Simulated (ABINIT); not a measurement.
# BaTe (Fm-3m): G0W0 with ABINIT, start to end

How does a plane-wave GW calculation on BaTe (Fm-3m) run from the first input to the gap?

Calculated with ABINIT 10.8.3; PBE and many-body steps on it, plane waves.

The database entry behind the starting cell differs from later determinations by our own check (about 0.2 % short), so it need not match the best structure at ambient conditions.

## (1) Starting point

Symmetry: Fm-3m, No. 225, cubic system. Conventional cell: a = 6.986 Å, b = 6.986 Å, c = 6.986 Å, α = 90.00°, β = 90.00°, γ = 90.00°. Nearest to Ba lie 6 Te at 3.49 Å. Nearest to Te lie 6 Ba at 3.49 Å. Farther neighbours and most contacts between anions are not listed.

Coordinates:

```cif
data_structure
_symmetry_space_group_name_H-M 'P 1'
_symmetry_Int_Tables_number 1
_cell_length_a 4.9398
_cell_length_b 4.9398
_cell_length_c 4.9398
_cell_angle_alpha 60.000
_cell_angle_beta 60.000
_cell_angle_gamma 60.000
_cell_volume 85.24
loop_
_atom_site_label
_atom_site_type_symbol
_atom_site_fract_x
_atom_site_fract_y
_atom_site_fract_z
_atom_site_occupancy
Ba1 Ba 0.00000 0.00000 0.00000 1
Te2 Te 0.50000 0.50000 0.50000 1
```

The cell and positions come from the Crystallography Open Database and are kept as given unless a step says otherwise.

## (2) Ground state

This step: ABINIT 10.8.3; DFT, PBE with spin-orbit coupling, plane waves, norm-conserving pseudopotentials.

The ground-state density comes first.

run.abi

```
acell 3*1.0 Angstrom
rprim 
  -0.000000000000 3.493000000000 3.493000000000
  3.493000000000 -0.000000000000 3.493000000000
  3.493000000000 3.493000000000 -0.000000000000
ntypat 2
znucl 56 52
natom 2
typat 1 2
xred 
  0.000000000000 0.000000000000 0.000000000000
  0.500000000000 0.500000000000 0.500000000000
pp_dirpath "pseudos"
pseudos "Ba.upf, Te.upf"
ecut 39
nspinor 2
ngkpt 4 4 4
nshiftk 1
shiftk 0 0 0
kptopt 1
chksymbreak 0
nband 44
occopt 1
tolvrs 1e-10
nstep 60
prtwf 0
optforces 0
optstress 0
indata_prefix "in"
outdata_prefix "out"
tmpdata_prefix "tmp"
```

Run with:

```sh
$ OMP_NUM_THREADS=1 mpirun -n 4 abinit run.abi > log
```

Numbers of over 12 decimals in the logs are rounded to 6 here.

Output:

```text
.Version 10.8.3 of ABINIT. v10.8.2 released Aug 2026.

 Symmetries : space group Fm -3 m (#225); Bravais cF (face-center cubic)
================================================================================
 Values of the parameters that define the memory need of the present run
     intxc =       0    ionmov =       0      iscf =       7    lmnmax =      17
     lnmax =      17     mgfft =      54  mpssoang =       5    mqgrid =    3001
     natom =       2  nloc_mem =       1    nspden =       1   nspinor =       2
    nsppol =       1      nsym =      48    n1xccc =    2501    ntypat =       2
    occopt =       1   xclevel =       2
-    mband =          44        mffmem =           1         mkmem =           2
       mpw =        6735          nfft =      157464          nkpt =           8
================================================================================
  Rough estimation (10% accuracy) of disk space for files :
================================================================================

--------------------------------------------------------------------------------
------------- Echo of variables that govern the present computation ------------
--------------------------------------------------------------------------------
 -outvars: echo values of preprocessed input variables --------
            acell      1.8897261259E+00  1.8897261259E+00  1.8897261259E+00 Bohr

      chksymbreak           0
             ecut      3.90000000E+01 Hartree
-          fftalg         312

              ixc     -101130
              kpt      0.00000000E+00  0.00000000E+00  0.00000000E+00
                       2.50000000E-01  0.00000000E+00  0.00000000E+00
                       5.00000000E-01  0.00000000E+00  0.00000000E+00
                       2.50000000E-01  2.50000000E-01  0.00000000E+00
                       5.00000000E-01  2.50000000E-01  0.00000000E+00
                      -2.50000000E-01  2.50000000E-01  0.00000000E+00
                       5.00000000E-01  5.00000000E-01  0.00000000E+00
                      -2.50000000E-01  5.00000000E-01  2.50000000E-01
         kptrlatt        4    0    0      0    4    0      0    0    4
          kptrlen      3.73398391E+01
P           mkmem           2
            natom           2
            nband          44
            ngfft          54      54      54
             nkpt           8
          nspinor           2
            nstep          60
             nsym          48
           ntypat           2
              occ      1.000000  1.000000  1.000000  1.000000  1.000000  1.000000
                       1.000000  1.000000  1.000000  1.000000  1.000000  1.000000
                       1.000000  1.000000  1.000000  1.000000  1.000000  1.000000
                       1.000000  1.000000  1.000000  1.000000  1.000000  1.000000
                       1.000000  1.000000  1.000000  1.000000  1.000000  1.000000
                       1.000000  1.000000  1.000000  1.000000  0.000000  0.000000
                       0.000000  0.000000  0.000000  0.000000  0.000000  0.000000
                       0.000000  0.000000
        optforces           0
        optstress           0
            prtwf           0
            rprim     -0.0000000000E+00  3.4930000000E+00  3.4930000000E+00
                       3.4930000000E+00 -0.0000000000E+00  3.4930000000E+00
                       3.4930000000E+00  3.4930000000E+00 -0.0000000000E+00
          spgroup         225

           tolvrs      1.00000000E-10

             xred      0.0000000000E+00  0.0000000000E+00  0.0000000000E+00
                       5.0000000000E-01  5.0000000000E-01  5.0000000000E-01
            znucl       56.00000   52.00000

================================================================================

 chkinp: Checking input parameters for consistency.

================================================================================
== DATASET  1 ==================================================================
-   mpi_nproc: 4, omp_nthreads: 1 (-1 if OMP is not activated)

--- !DatasetInfo
iteration_state: {dtset: 1, }
dimensions: {natom: 2, nkpt: 8, mband: 44, nsppol: 1, nspinor: 2, nspden: 1, mpw: 6735, }
cutoff_energies: {ecut:  39.0, pawecutdg:  -1.0, }
electrons: {nelect:   3.40000000E+01, charge:   0.00000000E+00, occopt:   1.00000000E+00, tsmear:   1.00000000E-02, }

 Real(R)+Recip(G) space primitive vectors, cartesian coordinates (Bohr,Bohr^-1):
 R(1)=  0.0000000  6.6008134  6.6008134  G(1)= -0.0757482  0.0757482  0.0757482
 R(2)=  6.6008134  0.0000000  6.6008134  G(2)=  0.0757482 -0.0757482  0.0757482
 R(3)=  6.6008134  6.6008134  0.0000000  G(3)=  0.0757482  0.0757482 -0.0757482
 Unit cell volume ucvol=  5.7520461E+02 bohr^3
 Angles (23,13,12)=  6.00000000E+01  6.00000000E+01  6.00000000E+01 degrees

 getcut: wavevector=  0.0000  0.0000  0.0000  ngfft=  54  54  54
         ecut(hartree)=     39.000   => boxcut(ratio)=   2.05841

--- Pseudopotential description ------------------------------------------------
- Ba Generated using ONCVPSP code by D. R. Hamann
- 56.00000  10.00000  180507                  znucl, zion, pspdat
12 -101130 2 -1 1958                          pspcod,pspxc,lmax,lloc,mmax
     nproj     2     4     3     0
     spin-orbit psp
        nprojso     4     4     0
  pspatm : epsatm=   23.17990208
         --- l  ekb(1:nproj) -->
             0    0.627027    6.525432
             1    5.289661    0.530858    0.033354    0.000303
             2    4.560069    0.932858    0.004706
  spin-orbit 1   -0.551468    0.444043    0.109862   -0.004219
  spin-orbit 2    0.300955   -0.056843    0.023348   -0.000046
 pspatm: atomic psp has been read  and splines computed

- Te Generated using ONCVPSP code by D. R. Hamann
- 52.00000  24.00000  180506                  znucl, zion, pspdat
12 -101130 2 -1 1324                          pspcod,pspxc,lmax,lloc,mmax
     nproj     2     4     2     0
     spin-orbit psp
        nprojso     4     4     0
  pspatm : epsatm=   29.25368682
         --- l  ekb(1:nproj) -->
             0   -0.390379    9.116819
             1    3.247198   -0.734078    0.001154   -0.000653
             2   -3.345255   -0.978120
  spin-orbit 1    0.640020   -0.070179    0.052920   -0.003021
  spin-orbit 2    0.069297    0.023186   -0.000392   -0.000053
 pspatm: atomic psp has been read  and splines computed

   1.78274202E+03                                ecore*ucvol(ha*bohr**3)
--------------------------------------------------------------------------------

_setup2: Arith. and geom. avg. npw (full set) are    6696.484    6696.458

================================================================================

--- !BeginCycle
iteration_state: {dtset: 1, }
solver: {iscf: 7, nstep: 60, nline: 4, wfoptalg: 0, }
tolerances: {tolvrs: 1.00E-10, }

     iter   Etot(hartree)      deltaE(h)  residm     vres2
 ETOT  1  -308.65239528791    -3.087E+02 6.786E-01 1.824E+01
 ETOT  2  -309.33310245257    -6.807E-01 7.324E-03 2.220E+01
 ETOT  3  -309.33560273879    -2.500E-03 1.073E-03 5.164E+00
 ETOT  4  -309.33588747211    -2.847E-04 2.692E-04 9.733E-01
 ETOT  5  -309.33595550791    -6.804E-05 6.320E-05 8.532E-03
 ETOT  6  -309.33595616389    -6.560E-07 1.313E-05 5.760E-04
 ETOT  7  -309.33595619988    -3.599E-08 2.441E-05 9.310E-06
 ETOT  8  -309.33595620039    -5.136E-10 9.195E-06 5.548E-07
 ETOT  9  -309.33595620040    -1.023E-11 2.235E-05 6.573E-08
 ETOT 10  -309.33595620041    -5.343E-12 1.349E-05 3.984E-11

 At SCF step   10       vres2   =  3.98E-11 < tolvrs=  1.00E-10 =>converged.

--- !ResultsGS
iteration_state: {dtset: 1, }
comment   : Summary of ground state results
lattice_vectors:
- [ -0.0000000,   6.6008134,   6.6008134, ]
- [  6.6008134,  -0.0000000,   6.6008134, ]
- [  6.6008134,   6.6008134,  -0.0000000, ]
lattice_lengths: [   9.33496,    9.33496,    9.33496, ]
lattice_angles: [ 60.000,  60.000,  60.000, ] # degrees, (23, 13, 12)
lattice_volume:   5.7520461E+02
convergence: {deltae: -5.343E-12, res2:  3.984E-11, residm:  1.349E-05, diffor:  0.000E+00, }
etotal    :  -3.09335956E+02
entropy   :   0.00000000E+00
fermie    :   1.81346193E-01
cartesian_stress_tensor: null
pressure_GPa: null
xred      :
- [  0.0000E+00,   0.0000E+00,   0.0000E+00, Ba]
- [  5.0000E-01,   5.0000E-01,   5.0000E-01, Te]
cartesian_forces: null
force_length_stats: {min: null, max: null, mean: null, }

 Integrated electronic density in atomic spheres:
 ------------------------------------------------
 Atom  Sphere_radius  Integrated_density
    1        2.00000          5.24905114
    2        2.00000         19.97232952
================================================================================

 ----iterations are completed or convergence reached----

 Mean square residual over all n,k,spin=   79.218E-09; max=  13.491E-06
 reduced coordinates (array xred) for    2 atoms
       0.000000000000      0.000000000000      0.000000000000
       0.500000000000      0.500000000000      0.500000000000
 rms dE/dt=  0.0000E+00; max dE/dt=  0.0000E+00; dE/dt below (all hartree)
    1       0.000000000000      0.000000000000      0.000000000000
    2       0.000000000000      0.000000000000      0.000000000000

 cartesian coordinates (angstrom) at end:
    1      0.000000     0.000000     0.000000
    2      3.493000     3.493000     3.493000
 length scales=  1.889726125908  1.889726125908  1.889726125908 bohr
              =  1.000000000000  1.000000000000  1.000000000000 angstroms
 prteigrs : about to open file out_EIG
 Fermi (or HOMO) energy (hartree) =   0.18135   Average Vxc (hartree)=  -0.31736
 Eigenvalues (hartree) for nkpt=   8  k points:
 kpt#   1, nband= 44, wtk=  0.01563, kpt=  0.0000  0.0000  0.0000 (reduced coord)
  -5.61785   -5.61785   -4.03040   -4.03040   -3.67340   -3.67340   -3.67340   -3.67340
  -1.14208   -1.14208   -1.14208   -1.14208   -1.08844   -1.08844   -1.08844   -1.08844
  -1.08817   -1.08817   -0.81923   -0.81923   -0.32645   -0.32645   -0.25144   -0.25144
  -0.25144   -0.25144   -0.17853   -0.17853    0.14964    0.14964    0.18135    0.18135
   0.18135    0.18135    0.27893    0.27893    0.27893    0.27893    0.28000    0.28000
   0.28138    0.28138    0.30295    0.30295
 prteigrs : prtvol=0 or 1, do not print more k-points.

--- !EnergyTerms
iteration_state     : {dtset: 1, }
comment             : Components of total free energy in Hartree
kinetic             :  1.01083238862023E+02
hartree             :  1.18234273039251E+02
xc                  : -4.35858989662219E+01
Ewald energy        : -1.37196673745874E+02
psp_core            :  3.09931806162347E+00
local_psp           : -3.39620824173152E+02
non_local_psp       : -1.13493892780582E+01
total_energy        : -3.09335956200408E+02
total_energy_eV     : -8.41746018393917E+03
band_energy         : -4.79419070691051E+01

== END DATASET(S) ==============================================================
================================================================================

 -outvars: echo values of variables after computation  --------
           etotal     -3.0933595620E+02
            nband          44
             nkpt           8
          spgroup         225
 [... the other variables as echoed above ...]

 Calculation completed.
```

Run time: 74 s. Hardware: 4 MPI ranks of Intel Xeon Platinum 8375C at 2.90GHz (Ice Lake), shared host; peak memory 0.52 GiB; 4.9 min of CPU time.

This step gave:

* total energy: -8417.4602 eV
* gap: 1.261 eV
* k of the valence top: 0, 0, 0
* k of the conduction bottom: 0.5, 0.5, 0
* least direct gap: 1.630 eV

The gap is indirect, with the least direct gap 0.37 eV higher.

[end of part 1 of 3]

[Paths, hosts, dates, memory and timing lines, banners, echoed tables and standing remarks are left out of the program output.]

[Logs are printed without paths, hosts, clocks, repeated set-up lines and the standing remarks that a program may print on its own settings, such as how far it seeks lower states.]

[Runs of the session that timed out or met a known fault of the program may be left out.]

[Hosts, paths, dates, database ids (printed as entryN), source tags and the programs' standing remarks are cut or masked in the printed files.]

[G0W0 gaps are taken among the corrected bands and points alone; a level outside them can change the order at an edge.]

[Where the unnamed code stands beside ABINIT at settings called matched, ABINIT's density can come from a denser mesh and the files from another edition; pairs whose starting gaps differed by over 0.03 eV were left out, so agreement reads better than it is.]
